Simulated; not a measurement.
# Beyond Born charges in BeSe

How large are the quadrupole terms of the long-range electron–phonon coupling in BeSe? The cell was relaxed beforehand at this level; its volume lies 0.7 % over that of the starting entry.

Method: DFT LDA, scalar-relativistic, plane waves, norm-conserving pseudopotentials.

The database entry behind the starting cell differs from later determinations by our own check (about 1.3 % short), so it need not match the best structure at ambient conditions.

## 1. The starting structure

It takes space group F-43m (No. 216, cubic). Conventional cell: a = 5.082 Å, b = 5.082 Å, c = 5.082 Å, α = 90.00°, β = 90.00°, γ = 90.00°. Nearest to Be lie 4 Se at 2.20 Å. Nearest to Se lie 4 Be at 2.20 Å. Farther neighbours and most contacts between anions are not listed.

## 2. Tight relaxation

The runs that follow take small differences, which need a base closer to rest than an ordinary relaxation gives.

File input.yaml:

```yaml
crystal:
  lattice:
    - [0.0, 2.5410002865, 2.5410002865]
    - [2.5410002865, 0.0, 2.5410002865]
    - [2.5410002865, 2.5410002865, 0.0]
  atoms:
    - { symbol: Be, position: [0.0, 0.0, 0.0] }
    - { symbol: Se, position: [0.75, 0.75, 0.75] }
kpoints:
  mp_grid: { grid: [10, 10, 10] }
hamiltonian:
  xc: lda
  pseudopotentials: { kind: nc }
scf:
  occupations: { method: fixed }
output:
  forces: true
  stress: true
  eigenvalues: true
relax:
  adjacent_minimum: "off"
  f_tol: 0.001
  max_steps: 60
  cell: { stress_tol: 0.01 }
```

Run with:

```sh
dft run input.yaml --threads 4 --pin off --max-ram 9216MiB --backend cpu --events-out ev --progress --plain --runs-dir out
```

Numbers of over 12 decimals in the logs are rounded to 6 here.

What it wrote:

```text
Engine: dft, x86_64-unknown-linux-gnu
Pseudopotentials: kind: nc
Pseudopotential: Be, nc, valence charge 4, recommended cutoff 1197.300995 eV (normal), Be.nc.paw (PseudoDojo's, or run here from an input of PseudoDojo's)
Pseudopotential: Se, nc, valence charge 16, recommended cutoff 1170.089609 eV (normal), Se.nc.paw (PseudoDojo's, or run here from an input of PseudoDojo's)
Functional definition: SPW92
  exchange = slater_x
  correlation = pw_c
Crystal: 2 atoms, lattice volume = 32.813 Å³
Basis set: ecut = 1197.300995 eV, 3119 PW (Γ)
Bands: 14, of which v1, the nominal top of the filled ones, is band 10 counted from 1 (9 counted from 0)
Symmetry: 24 space group operations
Space group: F-43m (ITA 216), of the structure as read, at distance tolerance 3.2e-5 Å
k-points: 47 of 1000 (time reversal used)
Non-local potential: Be, projectors of the file, l = 0: 2, l = 1: 2
Non-local potential: Se, projectors of the file, l = 0: 2, l = 1: 2, l = 2: 2
Initial density: superposition of atomic densities (chi_scale 0.1, normalization cell, long waves kept (reshape's long-wave potential 0.00 eV rms))
Initial wavefunctions: pseudopotential atomic-orbital guess
Functional: x = slater, c = lda
SCF iter   1: F=—  HF=-3675.834540 eV  |F-HF|=—  |Δ(HF+E_count)|=         —  Δρ=4.82e-2  dr2=8.68e-1  ethr=3.10e-3  ⟨swp⟩=5.0  Hψ=3495  notcnv=0  defer=76
preconditioner: auto → none  [insulator: Δε(μ)=2.453 eV  Ē_g=12.170 eV  n_scr=14 (ndim 8)  ℏωp=18.3 eV  f_vac=0.000  ε∞_Penn≈3.3]
SCF iter   2: F=—  HF=-3675.518585 eV  |F-HF|=—  |Δ(HF+E_count)|=   3.16e-1  Δρ=1.71e-2  dr2=7.99e-2  ethr=3.10e-3  ⟨swp⟩=3.0  Hψ=1245  notcnv=0  defer=81
SCF iter   3: F=—  HF=-3675.495656 eV  |F-HF|=—  |Δ(HF+E_count)|=   2.29e-2  Δρ=5.05e-3  dr2=3.89e-3  ethr=4.00e-4  ⟨swp⟩=2.6  Hψ=959  notcnv=0  defer=87
SCF iter   4: F=—  HF=-3675.495114 eV  |F-HF|=—  |Δ(HF+E_count)|=   5.41e-4  Δρ=1.42e-3  dr2=2.07e-4  ethr=1.94e-5  ⟨swp⟩=3.2  Hψ=1064  notcnv=0  defer=88
SCF iter   5: F=—  HF=-3675.495135 eV  |F-HF|=—  |Δ(HF+E_count)|=   2.10e-5  Δρ=7.29e-5  dr2=4.41e-7  ethr=1.04e-6  ⟨swp⟩=1.0  Hψ=662  notcnv=0  defer=87
SCF iter   6: F=—  HF=-3675.495203 eV  |F-HF|=—  |Δ(HF+E_count)|=   6.75e-5  Δρ=1.60e-5  dr2=2.73e-8  ethr=5.00e-10  ⟨swp⟩=9.1  Hψ=4052  notcnv=0
SCF iter   7: F=-3675.495203 eV  HF=-3675.495203 eV  |F-HF|=9.04e-10  |Δ(HF+E_count)|=   5.16e-9  Δρ=3.81e-6  dr2=1.26e-9  ethr=1.36e-10  ⟨swp⟩=2.9  Hψ=2395  notcnv=0
SCF 1 converged in 7 iterations: F = -3675.495203 eV  dr2 = 1.26e-9
relax step   1: F+E_penalty+E_count = -3675.49520279 eV  Δ(F+E_penalty+E_count) = +0.000e0 eV  max|allowed force component| = 1.850e-16 eV/Å  Δτ_max = 0.0000 Å  P = +0.004 GPa  Ω = 32.813 Å³  (7 SCF iters, dr2 threshold 1.00e-7 eV, accepted)
Initial density: handed on by an earlier stage of this run
Initial wavefunctions: pseudopotential atomic-orbital guess (no wavefunctions were taken with the density)
iter 1 solved again at ethr=1.43e-7 eV; its pass at ethr=3.10e-3 eV (dr2=2.87e-5 eV) is discarded
SCF iter   1: F=—  HF=-3675.495136 eV  |F-HF|=—  |Δ(HF+E_count)|=         —  Δρ=4.11e-6  dr2=1.42e-9  ethr=1.43e-7  ⟨swp⟩=3.1  Hψ=5420  notcnv=0  defer=87
eigensolver tolerance schedule: the retry pair's looser diagonalisation over-reported the residual by 20194.31 of it (diagonalisation noise at 14.23 of the residual, at the tolerance the schedule requests for it); recorded, not acted on — ethr = c·dr2/N_el stays at c = 1.0e-1
preconditioner: auto → none  [insulator: Δε(μ)=2.406 eV  Ē_g=12.297 eV  n_scr=14 (ndim 8)  ℏωp=18.3 eV  f_vac=0.011  ε∞_Penn≈3.2]
SCF iter   2: F=—  HF=-3675.495203 eV  |F-HF|=—  |Δ(HF+E_count)|=   6.73e-5  Δρ=1.20e-6  dr2=1.69e-10  ethr=7.10e-12  ⟨swp⟩=3.0  Hψ=1373  notcnv=0  defer=78
SCF iter   3: F=—  HF=-3675.495203 eV  |F-HF|=—  |Δ(HF+E_count)|=  5.32e-11  Δρ=2.33e-7  dr2=1.36e-11  ethr=8.43e-13 (applied; sched 1.00e-12)  ⟨swp⟩=2.9  Hψ=1055  notcnv=0  defer=78
SCF iter   4: F=-3675.495203 eV  HF=-3675.495203 eV  |F-HF|=1.82e-12  |Δ(HF+E_count)|=  3.64e-12  Δρ=7.85e-8  dr2=6.40e-13  ethr=1.00e-12  ⟨swp⟩=8.6  Hψ=4357  notcnv=0
SCF 2 converged in 4 iterations: F = -3675.495203 eV  dr2 = 6.40e-13
relax step   2: F+E_penalty+E_count = -3675.49520279 eV  Δ(F+E_penalty+E_count) = -2.451e-10 eV  max|allowed force component| = 1.665e-16 eV/Å  Δτ_max = 0.0000 Å  P = +0.004 GPa  Ω = 32.813 Å³  stress off target by 3.83e-3 GPa  SCF on the basis re-selected at this cell (its energy is not comparable with the rows above)  (4 SCF iters)
basis re-selected at this cell: Δ(F+E_penalty+E_count) = -2.451e-10 eV, ΔP = -0.000 GPa vs the last step (what re-selecting the basis moved, of the pressure what is left beyond the Pulay correction that the steps carried, after the strain that the cell walked since its last selection, with what the two solves' SCF thresholds leave and, on support functions, any second-order correction that the steps lacked; it is no  [...]
SCF converged after 4 iterations
Free energy (F): -3675.495203 eV
Harris-Foulkes:  -3675.495203 eV  (|F-HF|=1.82e-12)
Internal energy: -3675.495203 eV  (E = F + TS)
E sigma→0 (E₀):  -3675.495203 eV
Fermi energy:    7.783894 eV
--- Per-component energies (eV) ---
  E_band       = -553.150995
  E_kinetic    = 2364.800901
  E_local      = -2847.280536  (includes V_loc(G=0)·N_el)
  E_nonlocal   = -1609.351461
  E_hartree    = 1041.847808
  E_xc         = -713.308505
  E_vxc        = -545.015521  (∫ρ·V_xc dr)
  E_ewald      = -1912.203409
  E_smearing   = -0.000000  (= −TS)
  E_closure    = 0.000000  (closes the sum)
  Σ components = -3675.495203   (vs F -3675.495203, Δ=0.00e0)
--- Forces (eV/Å), atoms counted from 1 ---
  atom   1  Be    -0.00000000     0.00000000    -0.00000000
  atom   2  Se     0.00000000     0.00000000     0.00000000
  max |Σ_I F_I| component: 2.59e-16 eV/Å
--- Stress (GPa, compression-positive) ---
        0.003828       0.000000      -0.000000
        0.000000       0.003828       0.000000
        0.000000       0.000000       0.003828
  P = ⅓ Tr σ = 0.0038 GPa (0.038 kbar)
--- Band table (eV; the first three rows and the last of 47) ---
  k-point 0: bands = [... 6 lower, -6.2921, 7.7839, 7.7839, 7.7839, 12.2174, 12.7435, 12.7435, 12.7435]
  k-point 1: bands = [... 6 lower, -6.1887, 6.8263, 7.6335, 7.6335, 12.3459, 12.9905, 12.9905, 13.5985]
  k-point 2: bands = [... 6 lower, -5.8950, 5.0923, 7.2987, 7.2987, 12.3166, 13.4848, 13.4848, 15.3864]
  k-point 46: bands = [... 6 lower, -4.3518, 3.1129, 3.9581, 4.3429, 13.0051, 14.3409, 15.8669, 16.8262]
--- Relaxed structure (1 steps of the walk, 1 accepted, 1 SCFs on fresh bases) ---
  F+E_penalty+E_count = -3675.49520279 eV   max|allowed force component| = 1.665e-16 eV/Å   (the final SCF, on the basis selected at the relaxed cell)
  cell:  # Å, volume = 32.8129 Å³
    - [0.0, 2.5410002865, 2.5410002865]
    - [2.5410002865, 0.0, 2.5410002865]
    - [2.5410002865, 2.5410002865, 0.0]
  atoms:
    - { symbol: Be, position: [0.0, 0.0, 0.0] }
    - { symbol: Se, position: [0.75, 0.75, 0.75] }
```

It took 12 s on 4 threads of Intel Xeon at 2.50GHz (Skylake/Cascade Lake), shared host; peak memory 0.47 GiB.

Little changed from the start: no atom moved by 0.005 Å and no cell edge by 0.1 %.

This step gave:

* free energy: -3675.4952 eV
* pressure: 0.003828 GPa
* energy per atom: -1837.7476 eV
* volume per atom: 16.41 Å³/atom
* VBM k: 0, 0, 0
* CBM k: 0, -0.5, -0.5
* gap on the ground-state mesh: 2.406 eV
* direct gap on the ground-state mesh: 4.433 eV

## 3. Dynamical quadrupoles

Beyond the dipole, a moving atom induces a quadrupole, which enters the long-range coupling of acoustic modes.

input.yaml, the sections that differ from step 2:

```yaml
output:
  eigenvalues: true
phonons:
  method: dfpt
  dielectric: true
  rigid_motions: translations
  dynamical_quadrupoles: true
# crystal, kpoints, hamiltonian, scf: as in step 2
# relax: removed
```

What it wrote:

```text
Engine: dft, x86_64-unknown-linux-gnu
Pseudopotentials: kind: nc
Pseudopotential: Be, nc, valence charge 4, recommended cutoff 1197.300995 eV (normal), Be.nc.paw (PseudoDojo's, or run here from an input of PseudoDojo's)
Pseudopotential: Se, nc, valence charge 16, recommended cutoff 1170.089609 eV (normal), Se.nc.paw (PseudoDojo's, or run here from an input of PseudoDojo's)
Functional definition: SPW92
  exchange = slater_x
  correlation = pw_c
Crystal: 2 atoms, lattice volume = 32.813 Å³
Basis set: ecut = 1197.300995 eV, 3119 PW (Γ), exchange–correlation on 90×90×90 points (8 copies of the dense FFT grid, shifted against one another)
Bands: 14, of which v1, the nominal top of the filled ones, is band 10 counted from 1 (9 counted from 0)
Symmetry: 24 space group operations
k-points: 171 of 1000 (irreducible under 4 space group operations, time reversal used)
Non-local potential: Be, projectors of the file, l = 0: 2, l = 1: 2
Non-local potential: Se, projectors of the file, l = 0: 2, l = 1: 2, l = 2: 2
Initial density: superposition of atomic densities (chi_scale 0.1, normalization cell, long waves kept (reshape's long-wave potential 0.00 eV rms))
Initial wavefunctions: pseudopotential atomic-orbital guess
Functional: x = slater, c = lda
SCF iter   1: F=—  HF=-3675.834544 eV  |F-HF|=—  |Δ(HF+E_count)|=         —  Δρ=4.82e-2  dr2=8.68e-1  ethr=3.10e-3  ⟨swp⟩=5.0  Hψ=12751  notcnv=0  defer=291
preconditioner: auto → none  [insulator: Δε(μ)=2.453 eV  Ē_g=12.170 eV  n_scr=14 (ndim 8)  ℏωp=18.3 eV  f_vac=0.000  ε∞_Penn≈3.3]
SCF iter   2: F=—  HF=-3675.518584 eV  |F-HF|=—  |Δ(HF+E_count)|=   3.16e-1  Δρ=1.71e-2  dr2=7.99e-2  ethr=3.10e-3  ⟨swp⟩=3.0  Hψ=4517  notcnv=0  defer=310
SCF iter   3: F=—  HF=-3675.495669 eV  |F-HF|=—  |Δ(HF+E_count)|=   2.29e-2  Δρ=5.05e-3  dr2=3.89e-3  ethr=4.00e-4  ⟨swp⟩=2.5  Hψ=3457  notcnv=0  defer=330
SCF iter   4: F=—  HF=-3675.495125 eV  |F-HF|=—  |Δ(HF+E_count)|=   5.44e-4  Δρ=1.42e-3  dr2=2.07e-4  ethr=1.94e-5  ⟨swp⟩=3.1  Hψ=3818  notcnv=0  defer=331
SCF iter   5: F=—  HF=-3675.495143 eV  |F-HF|=—  |Δ(HF+E_count)|=   1.86e-5  Δρ=7.31e-5  dr2=4.42e-7  ethr=1.04e-6  ⟨swp⟩=1.0  Hψ=2406  notcnv=0  defer=330
SCF iter   6: F=—  HF=-3675.495203 eV  |F-HF|=—  |Δ(HF+E_count)|=   5.94e-5  Δρ=1.62e-5  dr2=2.80e-8  ethr=2.21e-9  ⟨swp⟩=2.3  Hψ=4018  notcnv=0  defer=294
SCF iter   7: F=—  HF=-3675.495203 eV  |F-HF|=—  |Δ(HF+E_count)|=   5.56e-9  Δρ=3.98e-6  dr2=1.40e-9  ethr=1.40e-10  ⟨swp⟩=2.0  Hψ=3806  notcnv=0  defer=296
SCF iter   8: F=-3675.495203 eV  HF=-3675.495203 eV  |F-HF|=2.32e-11  |Δ(HF+E_count)|=  7.00e-10  Δρ=6.13e-7  dr2=3.28e-11  ethr=1.00e-12  ⟨swp⟩=10.5  Hψ=17129  notcnv=0
SCF 1 converged in 8 iterations: F = -3675.495203 eV  dr2 = 3.28e-11
NSCF: frozen V_eff on 2 k-points
DFPT response loops at Γ: preconditioner auto → none (the input reference at scf.mixing.eps_inf says where Resta's filter doesn't serve); β = 0.50; Broyden in place of MSR1
phonons.dynamical_quadrupoles, q = [0.0146, 0.0239, 0.0202]: solved on the whole k mesh, with every displacement of the atoms that it solves, because it does not carry the k mesh onto itself
NSCF: frozen V_eff on 2000 k-points
DFPT response loops at q = (0.014607, 0.023903, 0.020214) (fractional): mixed as the last ones told, above
phonons.dynamical_quadrupoles, q = [0.0292, 0.0478, 0.0404]: solved on the whole k mesh, with every displacement of the atoms that it solves, because it does not carry the k mesh onto itself
NSCF: frozen V_eff on 2000 k-points
DFPT response loops at q = (0.029214, 0.047805, 0.040428) (fractional): mixed as the last ones told, above
phonons.dynamical_quadrupoles, q = [0.0584, 0.0956, 0.0809]: solved on the whole k mesh, with every displacement of the atoms that it solves, because it does not carry the k mesh onto itself
NSCF: frozen V_eff on 2000 k-points
DFPT response loops at q = (0.058429, 0.095610, 0.080856) (fractional): mixed as the last ones told, above
```

The job ended after 87 min (4 threads; peak memory 3.7 GiB).

Reading the cycles: dr2 is the Hartree energy of the density residual (eV), the measure of convergence; HF is the Harris–Foulkes estimate of the energy, which meets the free energy F at convergence.

The run was cut off at the time limit after its SCF cycle had converged; no result of it is taken.

The program's message: “Warning: RAYON_NUM_THREADS=4”

(Part 1 of 2 ends here.)

[Launcher and loader lines and one remark on files are left out of these logs.]

[Logs are printed without paths, hosts, clocks, repeated set-up lines and the standing remarks that a program may print on its own settings, such as how far it seeks lower states.]

[Hosts, paths, dates, database ids (printed as entryN), source tags and the programs' standing remarks are cut or masked in the printed files.]
